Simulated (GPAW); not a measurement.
# Mg K ELNES/XANES of Mg2Ge (Fm-3m) from DFT, part 2 of 2

What does one-electron theory with a core hole give for the Mg K edge of Mg2Ge (Fm-3m)?

GPAW 26.7.0; X-ray absorption from dipole matrix elements to empty bands, plane-wave PAW revPBE.

So far. Step 5 (Spectrum with XCH, Mg atom 2): The total-energy difference is 1315.28 eV. One term is added: -12.99 eV, since the hole is spin-paired here and a spin-polarised one costs that much less in the free atom (computed apart). The photon energy is then 1302.29 eV. The tabulated edge of the element is 1303 eV. The functional leaves an error of a few eV in such absolute values. Step 6 (Spectrum with HCH, Mg atom 2): The scaled spectrum changes by 25 % r.m.s. A shift of +0.6 eV leaves 14 %.

The database entry behind the starting cell differs from later determinations by our own check (0.1 to 0.3 % short, probably kX units), so it need not match the best structure at ambient conditions.

**8. Spectrum with XCH, Mg atom 2**

A smaller cell brings the holes closer; here they are 4.5 Å apart.

Changed against the first core-hole run: supercell atoms from 18 to 9; the field's mesh follows (3×3×3 to 4×4×4).

Contents of xas.py:

```python
import numpy as np
from ase import Atoms
from ase.parallel import parprint, paropen
from gpaw import GPAW, PW, FermiDirac, Mixer, MixerDif, setup_paths
from gpaw.test import gen
setup_paths.insert(0, '.')
gen('Mg', name='fch1s', xcname='revPBE', corehole=(1, 0, 1), write_xml=True)
from gpaw.mpi import world
world.barrier()

atoms = Atoms('Ge3Mg6',
    cell=[[0, -3.189, -3.189],
     [0, -3.189, 3.189],
     [-9.567, 0, 3.189]],
    scaled_positions=[[0, 0, 0],
     [0.66666667, 0.33333333, 0.33333333],
     [0.33333333, 0.66666667, 0.66666667],
     [0.25, 0.25, 0.5],
     [0.91666667, 0.58333333, 0.83333333],
     [0.58333333, 0.91666667, 0.16666667],
     [0.41666667, 0.08333333, 0.83333333],
     [0.08333333, 0.41666667, 0.16666667],
     [0.75, 0.75, 0.5]],
    pbc=True)
atoms.calc = calc = GPAW(legacy_gpaw=True, mode=PW(430), xc='revPBE', setups={3: 'fch1s'},
    kpts={'size': (4, 4, 4), 'gamma': True}, occupations=FermiDirac(0.1),
    charge=-1, mixer=Mixer(0.1, 5, 50), maxiter=150,
    convergence={'density': 0.0001}, txt='scf.txt')
energy = atoms.get_potential_energy() + calc.get_reference_energy()
ef = calc.get_fermi_level()
out = dict(energy=energy, fermi=ef, forces=atoms.get_forces().tolist())
parprint(f'all-electron energy {energy:.4f} eV, Fermi level {ef:.4f} eV')
ev = np.array([[calc.get_eigenvalues(k, s) for k in range(len(calc.get_ibz_k_points()))] for s in range(calc.get_number_of_spins())])
out['homo'], out['lumo'], out['counts'] = ev[ev < ef].max(), ev[ev > ef].min(), sorted(set((ev < ef).sum((0, 2)).tolist()))
out['filled'] = (ev[:, 0] < ef).sum(1).tolist()

from ase.units import Ha
from gpaw.xas import dipole_matrix_elements
nb = int(calc.get_number_of_electrons() / 2) + 119
top, nb = nb, nb + 8 + nb // 12
nscf = calc.fixed_density(kpts={'size': (5, 5, 5), 'gamma': True}, nbands=nb,
    convergence={'bands': top, 'eigenstates': 1e-5}, maxiter=60, txt='nscf.txt')
cell = atoms.cell.array
ops = [cell.T @ U.T @ np.linalg.inv(cell.T) for U in nscf.wfs.kd.symmetry.op_scc]
E = np.arange(-6, 34, 0.1)
fwhm = np.interp(E, [4, 25], [0.9, 3.5])
Y, X, zero, highest = 0, 0, 1e9, 1e9
for spin in range(nscf.get_number_of_spins()):
    wfs = nscf.wfs
    A = dipole_matrix_elements(wfs.setups[3])
    eps = np.zeros((wfs.kd.nibzkpts, nb))
    d = np.zeros((3, A.shape[1], wfs.kd.nibzkpts, nb), complex)
    for kpt in wfs.kpt_u:
        if kpt.s == spin and 3 in kpt.P_ani:
            eps[kpt.k] = kpt.eps_n * Ha
            d[:, :, kpt.k] = (kpt.weight * wfs.nspins / 2) ** 0.5 * np.inner(A, kpt.P_ani[3])
    world.sum(eps)
    world.sum(d)
    T = np.einsum('amkn,bmkn->abkn', d, d.conj()).real
    T = sum(np.einsum('ai,ijkn,bj->abkn', R, T, R) for R in ops) / len(ops)
    empty = eps > ef
    zero, highest = min(zero, eps[empty].min()), min(highest, eps[:, top - 1].min())
    lines = [(eps, T, empty)] if spin == 0 else lines + [(eps, T, empty)]
for eps, T, empty in lines:
    f = np.einsum('aakn->akn', T).reshape(3, -1)
    x = eps.ravel() - zero
    w = np.interp(x, E, fwhm) / 2.35482
    g = np.exp(-0.5 * ((E[:, None] - x) / w) ** 2) / (w * (2 * np.pi) ** 0.5)
    Y = Y + (f * empty.ravel()) @ g.T
    X = X + (f * ~empty.ravel()) @ g.T
out.update(E=E.round(2).tolist(), xas=Y.tolist(), xes=X.tolist(), zero=zero, valid=highest - zero, nk=len(eps), nb=nb)
for i in range(0, len(E), 10):
    parprint(f'{E[i]:7.2f}', *(f'{v:10.3e}' for v in Y[:, i]))
import json
with paropen('out.json', 'w') as f:
    json.dump(out, f)
```

Run with:

```bash
> OMP_NUM_THREADS=1 mpirun -n 4 gpaw python xas.py
```

Wall time 3.7 min (4 MPI ranks of Arm Neoverse V2, shared host); peak memory 0.52 GiB.

```csv
E (eV),first run,this run
-2.0,0.00,0.00
-1.0,0.00,0.00
0.0,0.33,0.27
1.0,1.10,0.89
2.0,1.74,1.99
3.0,1.01,0.93
4.0,1.01,0.83
5.0,1.00,1.21
6.0,1.07,1.11
7.0,0.94,0.93
8.0,0.98,0.95
9.0,1.64,1.77
10.0,1.36,1.45
11.0,1.17,1.04
12.0,1.07,0.93
13.0,0.92,0.95
14.0,0.81,0.94
15.0,0.77,0.82
16.0,0.72,0.71
17.0,0.70,0.68
18.0,0.69,0.68
19.0,0.64,0.66
20.0,0.56,0.60
21.0,0.54,0.56
22.0,0.59,0.59
23.0,0.69,0.68
24.0,0.72,0.72
25.0,0.65,0.67
26.0,0.56,0.58
27.0,0.52,0.54
28.0,0.56,0.57
29.0,0.63,0.63
```

Against the first run the r.m.s. difference is 11 %. The highest intensity below 16 eV goes from 1.8 eV (1.77) to 2.0 eV (1.99).

The photon energy of the zero moves by -0.08 eV.

**9. With and without the hole**

Both curves are counted from their own zero, so only the shift of weight within the empty states shows.

```csv
E (eV),no hole,XCH
-2.0,0.00,0.00
-1.0,0.00,0.00
0.0,0.05,0.33
1.0,0.24,1.10
2.0,0.64,1.74
3.0,1.20,1.01
4.0,0.71,1.01
5.0,0.83,1.00
6.0,0.97,1.07
7.0,0.66,0.94
8.0,0.82,0.98
9.0,1.00,1.64
10.0,1.28,1.36
11.0,1.12,1.17
12.0,1.69,1.07
13.0,1.65,0.92
14.0,1.09,0.81
15.0,1.10,0.77
16.0,1.29,0.72
17.0,1.19,0.70
18.0,0.97,0.69
19.0,0.94,0.64
20.0,0.96,0.56
21.0,0.88,0.54
22.0,0.78,0.59
23.0,0.78,0.69
24.0,0.90,0.72
25.0,0.98,0.65
26.0,0.93,0.56
27.0,0.82,0.52
28.0,0.74,0.56
29.0,0.75,0.63
30.0,0.83,0.69
```

With each curve scaled to its own mean, the area from −2 to 6 eV with the hole is 6.8 against 4.2, and the centre of weight from −1 to 20 eV moves by -2.1 eV: the hole pulls the absorber's empty states down.

**10. What came out**

```yaml
absorber_and_edge: Mg K, atom 2 of the ground-state input (counted from 1)
surroundings: 4 Ge at 2.76 Å and 6 Mg at 3.19 Å (10-fold, site symmetry -43m)
highest_intensity_below_16_ev: 1.8 eV above the zero, height 1.77
photon_energy_of_the_zero_with_the_added_terms: 1302.3 eV (raw 1315.3 eV; uncertain by a few eV)
```

**Reading.** The Mg K edge of atom 2, with 4 Ge at 2.76 Å and 6 Mg at 3.19 Å (10-fold, site symmetry -43m), has its highest intensity of the first 16 eV at 1.8 eV above the zero, near 1304 eV in photon energy (uncertain by a few eV), 1.8 times the mean level of the first 20 eV (Gaussian full width 0.9 eV up to 4 eV, rising linearly to 3.5 eV at 25 eV). With each curve scaled to its own mean, the area from −2 to 6 eV with the hole is 6.8 against 4.2, and the centre of weight from −1 to 20 eV moves by -2.1 eV: the hole pulls the absorber's empty states down. Changing the core hole from full to half alters the shape by 25 % r.m.s., a modest effect on the whole, though the highest intensity moves to 9.9 eV. Changing the supercell atoms from 18 to 9 alters the shape by 11 % r.m.s., a modest effect on the whole. The gap reads 0.14 to 0.37 eV on different meshes, so it is partly a figure of the sampling, and the zero with it. The mesh is coarse (0.32 Å⁻¹ between points), so small maxima may be mesh ripples. The structure is a published determination, not relaxed.

[Logs are printed without paths, hosts, clocks, repeated set-up lines and the standing remarks that a program may print on its own settings, such as how far it seeks lower states.]

[Hosts, paths, dates, database ids (printed as entryN), source tags and the programs' standing remarks are cut or masked in the printed files.]

[Lists of maxima count a maximum above −3 eV only where it reaches 4 % of the highest in the window and stands out from its surroundings by 2 % of it (1.5 % where it reaches 55 %); shoulders and weaker maxima are passed over, and of the rest the first, up to two pre-edge ones and the few strongest are named.]
